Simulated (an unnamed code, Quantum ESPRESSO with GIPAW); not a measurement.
# ZnF2: from the crystal structure to its NMR spectrum

Wanted: NMR shieldings for each site of ZnF2.

Solid-state NMR of this phase has given these values. 19F isotropic shift -200.7 ppm, in “NMR parameters in alkali, alkaline earth and rare earth fluorides from first principle calculations” (2011; arXiv:1105.1645), quoting earlier work. Shifts are on the scales named with the reference lines below.

Program: Quantum ESPRESSO with GIPAW 8.0dev (patched build). Level of theory: DFT, PBE, plane-wave PAW (pslibrary 1.0.0 recipes), scalar-relativistic, GIPAW; a patched development version of the program. Results are calculated unless marked as measured.

Report form: the programs' logs are mostly left out.

### 1. The structure

Symmetry: P4_2/mnm, No. 136, tetragonal system. Conventional cell: a = 4.705 Å, b = 4.705 Å, c = 3.134 Å, α = 90.00°, β = 90.00°, γ = 90.00°. Nearest to Zn lie 6 F at 2.01 to 2.05 Å. F has 3 Zn at 2.01 to 2.05 Å nearest. Farther neighbours and most contacts between anions are not listed.

The cell is an entry of the Crystallography Open Database.

### 2. Ground state

First the ground state. The response equations take the occupied wavefunctions as exact, so conv_thr is set much tighter than for an energy. No empty states are asked for: the response is solved without them. The mesh has a spacing of 0.34 Å⁻¹ at most. The PAW files were made with ld1.x from the pslibrary 1.0.0 recipes, with GIPAW reconstruction switched on (the recipe of F slightly mended, as the packaged one fails to give a sound file).

File scf.in:

```
&control
  calculation = 'scf'
  prefix = 'x'
  outdir = './tmp/'
  pseudo_dir = './'
/
&system
  ibrav = 0
  nat = 6
  ntyp = 2
  ecutwfc = 55
  ecutrho = 330
  nbnd = 26
/
&electrons
  conv_thr = 1.0d-10
  mixing_beta = 0.7
  electron_maxstep = 100
/
ATOMIC_SPECIES
  Zn 65.380 Zn.pbe-dn-kjpaw_psl.1.0.0-gipaw.UPF
  F 18.998 F.pbe-n-kjpaw_psl.1.0.0-gipaw.UPF
CELL_PARAMETERS angstrom
  4.70480000 0.00000000 0.00000000
  0.00000000 4.70480000 0.00000000
  0.00000000 0.00000000 3.13380000
ATOMIC_POSITIONS crystal
  Zn 0.50000000 0.50000000 0.50000000
  Zn 0.00000000 0.00000000 0.00000000
  F 0.80240000 0.19760000 0.50000000
  F 0.69760000 0.69760000 0.00000000
  F 0.19760000 0.80240000 0.50000000
  F 0.30240000 0.30240000 0.00000000
K_POINTS automatic
  4 4 6 1 1 1
```

Command:

```bash
$ mpirun -np 4 pw.x -nk 4 -in scf.in > scf.out
```

Wall time 12 s (4 MPI ranks of Intel Xeon Platinum 8488C (Sapphire Rapids), shared host); peak memory 0.61 GiB.

It converged in 11 cycles to an estimated accuracy of 9e-11 Ry, on 9 irreducible k-points.

### 3. Magnetic response

A uniform field breaks periodicity, so gipaw.x applies it as a wave of small q and takes the limit. It solves for the first-order states, builds the induced current and gets the field at each nucleus by Biot–Savart; the PAW spheres add what the smooth waves miss near the nuclei. pawproj makes the reconstruction use the PAW data sets' own projectors.

File nmr.in:

```
&inputgipaw
  job = 'nmr'
  prefix = 'x'
  tmp_dir = './tmp/'
  restart_mode = 'from_scratch'
  verbosity = 'low'
  q_gipaw = 0.01
  spline_ps = .true.
  conv_threshold = 1.0d-14
  use_nmr_macroscopic_shape = .false.
  pawproj(1) = .true.
  pawproj(2) = .true.
/
```

Command:

```bash
$ mpirun -np 4 gipaw.x -in nmr.in > nmr.out
```

Elapsed: 90 s, on 4 MPI ranks; peak memory 0.35 GiB; 6 min of CPU time.

The f-sum rule is met to 0.0094 of 35.5 (0.03 %). Converged shieldings require that this miss be small, but a small miss does not prove them.

From the symmetric part of each tensor, with principal values σ11 ≤ σ22 ≤ σ33: σ_iso is their mean, the span is σ33 − σ11 and the skew 3(σ_iso − σ22)/span. (gipaw.x prints an anisotropy in another convention.)

```tsv
site	atom no.	atoms in cell	σ_iso (ppm)	span (ppm)	skew
Zn	1	2	1826	82	0.08
F	3	4	345.8	55.5	-0.16
```

The macroscopic shape term is switched off. For a spherical sample the valence susceptibility of this run would add about 9 ppm to every site, a rough estimate, since the susceptibility converges slowly and lacks part of the PAW terms. Differences within the crystal don't depend on it, but shieldings of different compounds can't be compared to better than a few ppm without it.

In this run the largest span is that of Zn (site symmetry mmm), with principal values 1786, 1824 and 1868 ppm.

How the isotropic values are made up (ppm). The core part is that of the free atom's core; bare is the current of the smooth valence states; the last two are what the PAW spheres add to the diamagnetic and the paramagnetic current:

```tsv
site	core	bare	reconstruction, dia	reconstruction, para
Zn	2275.7	37.9	216.1	-704.1
F	306.4	98.1	43.0	-101.7
```

67Zn also has a quadrupolar coupling here. It is not given: on PAW files the efg job of this gipaw.x leaves out the augmentation charge of neighbouring atoms and can miss by tens of per cent.

### 4. From shieldings to shifts

A shielding is counted from the bare nucleus and a shift from a reference compound, with the opposite sign. A fitted line does better than one reference, as its slope takes up part of the functional's error.

To turn shieldings into shifts, lines fitted to measured solids are used. 19F: δ = (115.2 − σ) / 1.188, zero at CFCl3, fitted to 6 measured values, from BaF2, CdF2, KF, LiF, MgF2 and NaF, with a scatter of 6.4 ppm r.m.s. (this compound left out) (CaF2 fall off this line, as semilocal functionals put their cations' empty d or f shells too low, and are left out), on σ without the shape term. Kinds of site that fitted badly were split off after the misses were seen, so the scatter is that of the points kept.

Covalently bonded atoms count as neighbours within 1.18 times the sum of their radii. Otherwise a cation's neighbours lie within 1.2 times its shortest bond (1.3 for large cations, each anion's radius taken off where they differ), and an anion's are the cations that count it.

```tsv
site	atom no.	atoms in cell	surroundings	bonds (Å)	δ_iso (ppm)
Zn	1	2	ZnF6	2.01 to 2.05	-
F	3	4	bound to Zn3	2.01 to 2.05	-194.1
```

Simulated spectrum, 19F MAS at 62.5 kHz, 16.4 T (657.3 MHz), lines broadened by 2 ppm; rigid lattice, with dipolar and J couplings left out: a single narrow line at -194.1 ppm.

### 5. What the settings change

Each row names what was changed: another mesh tests the sampling of the zone; another functional shows how far the paramagnetic term hangs on the exchange-correlation form; another cutoff tests the basis.

Changes of σ_iso (ppm) against the run above (PBE, cutoffs 55 and 330 Ry, mesh 4×4×6, 6.8 min). Times are CPU times of pw.x and gipaw.x together, on 4 MPI ranks of Intel Xeon Platinum 8488C (Sapphire Rapids), shared host; on a shared host they are rough. A run is marked as doubtful where the f-sum miss passes 0.015 electrons, or that much for each three atoms in larger cells (with Tl, Pb, Hg, Bi or Sn a third of that, or a mesh spacing over 0.26 Å⁻¹), or where the susceptibility is unphysically large.

```tsv
run	CPU time	f-sum miss	Zn	F
mesh 5×5×7	16 min	0.0099	-0.1	-0.5
LDA	6.4 min	0.0089	-47.0	-15.8
cutoffs 40 and 320 Ry (marked)	4.1 min	0.057	-0.5	+0.1
mesh 3×3×4 (coarse on purpose)	4.5 min	0.018	+1.2	+5.1
Wu-Cohen	8.4 min	0.0090	-20.6	-6.5
cutoffs 70 and 420 Ry	8 min	0.0012	+0.4	-0.3
```

The largest move is -47.0 ppm, on Zn, from LDA.

### 6. Against experiment

```tsv
quantity	site	measured	calculated	difference
19F isotropic shift (ppm)	F	-200.7	-194.1	+6.6
```

### 7. Outcome

| Property | Result |
| --- | --- |
| 19F shift | -194.1 ppm |
| 67Zn shielding without shape term | 1826 ppm |

What this shows: 19F has one site (bound to Zn3), with isotropic shift -194.1 ppm. Verdict on the shifts: 19F good, missed by 6.7 ppm at most, 1.0 times the scatter of its line. Going to mesh 5×5×7 changes no isotropic shielding by more than 0.47 ppm, so the main run is converged in that respect. Going to cutoffs 70 and 420 Ry changes no isotropic shielding by more than 0.41 ppm, so the main run is converged in that respect. The cheaper run with mesh 3×3×4 takes about 65 % of the time and is off by 5.1 ppm on F. The largest change with the functional is 47.0 ppm in absolute shielding; part of that drops out once each functional has its own reference line. This build of gipaw.x prints that it is not audited and that its numbers are no references by themselves. It also reports spline_ps as false although the input sets it; why was not traced.

[Logs are printed without paths, hosts, clocks, repeated set-up lines and the standing remarks that a program may print on its own settings, such as how far it seeks lower states.]

[Hosts, paths, dates, database ids (printed as entryN), source tags and the programs' standing remarks are cut or masked in the printed files.]

[Where no reference line passes its bar on scatter, no shift is given, so a measured shift of this compound may stand uncompared.]
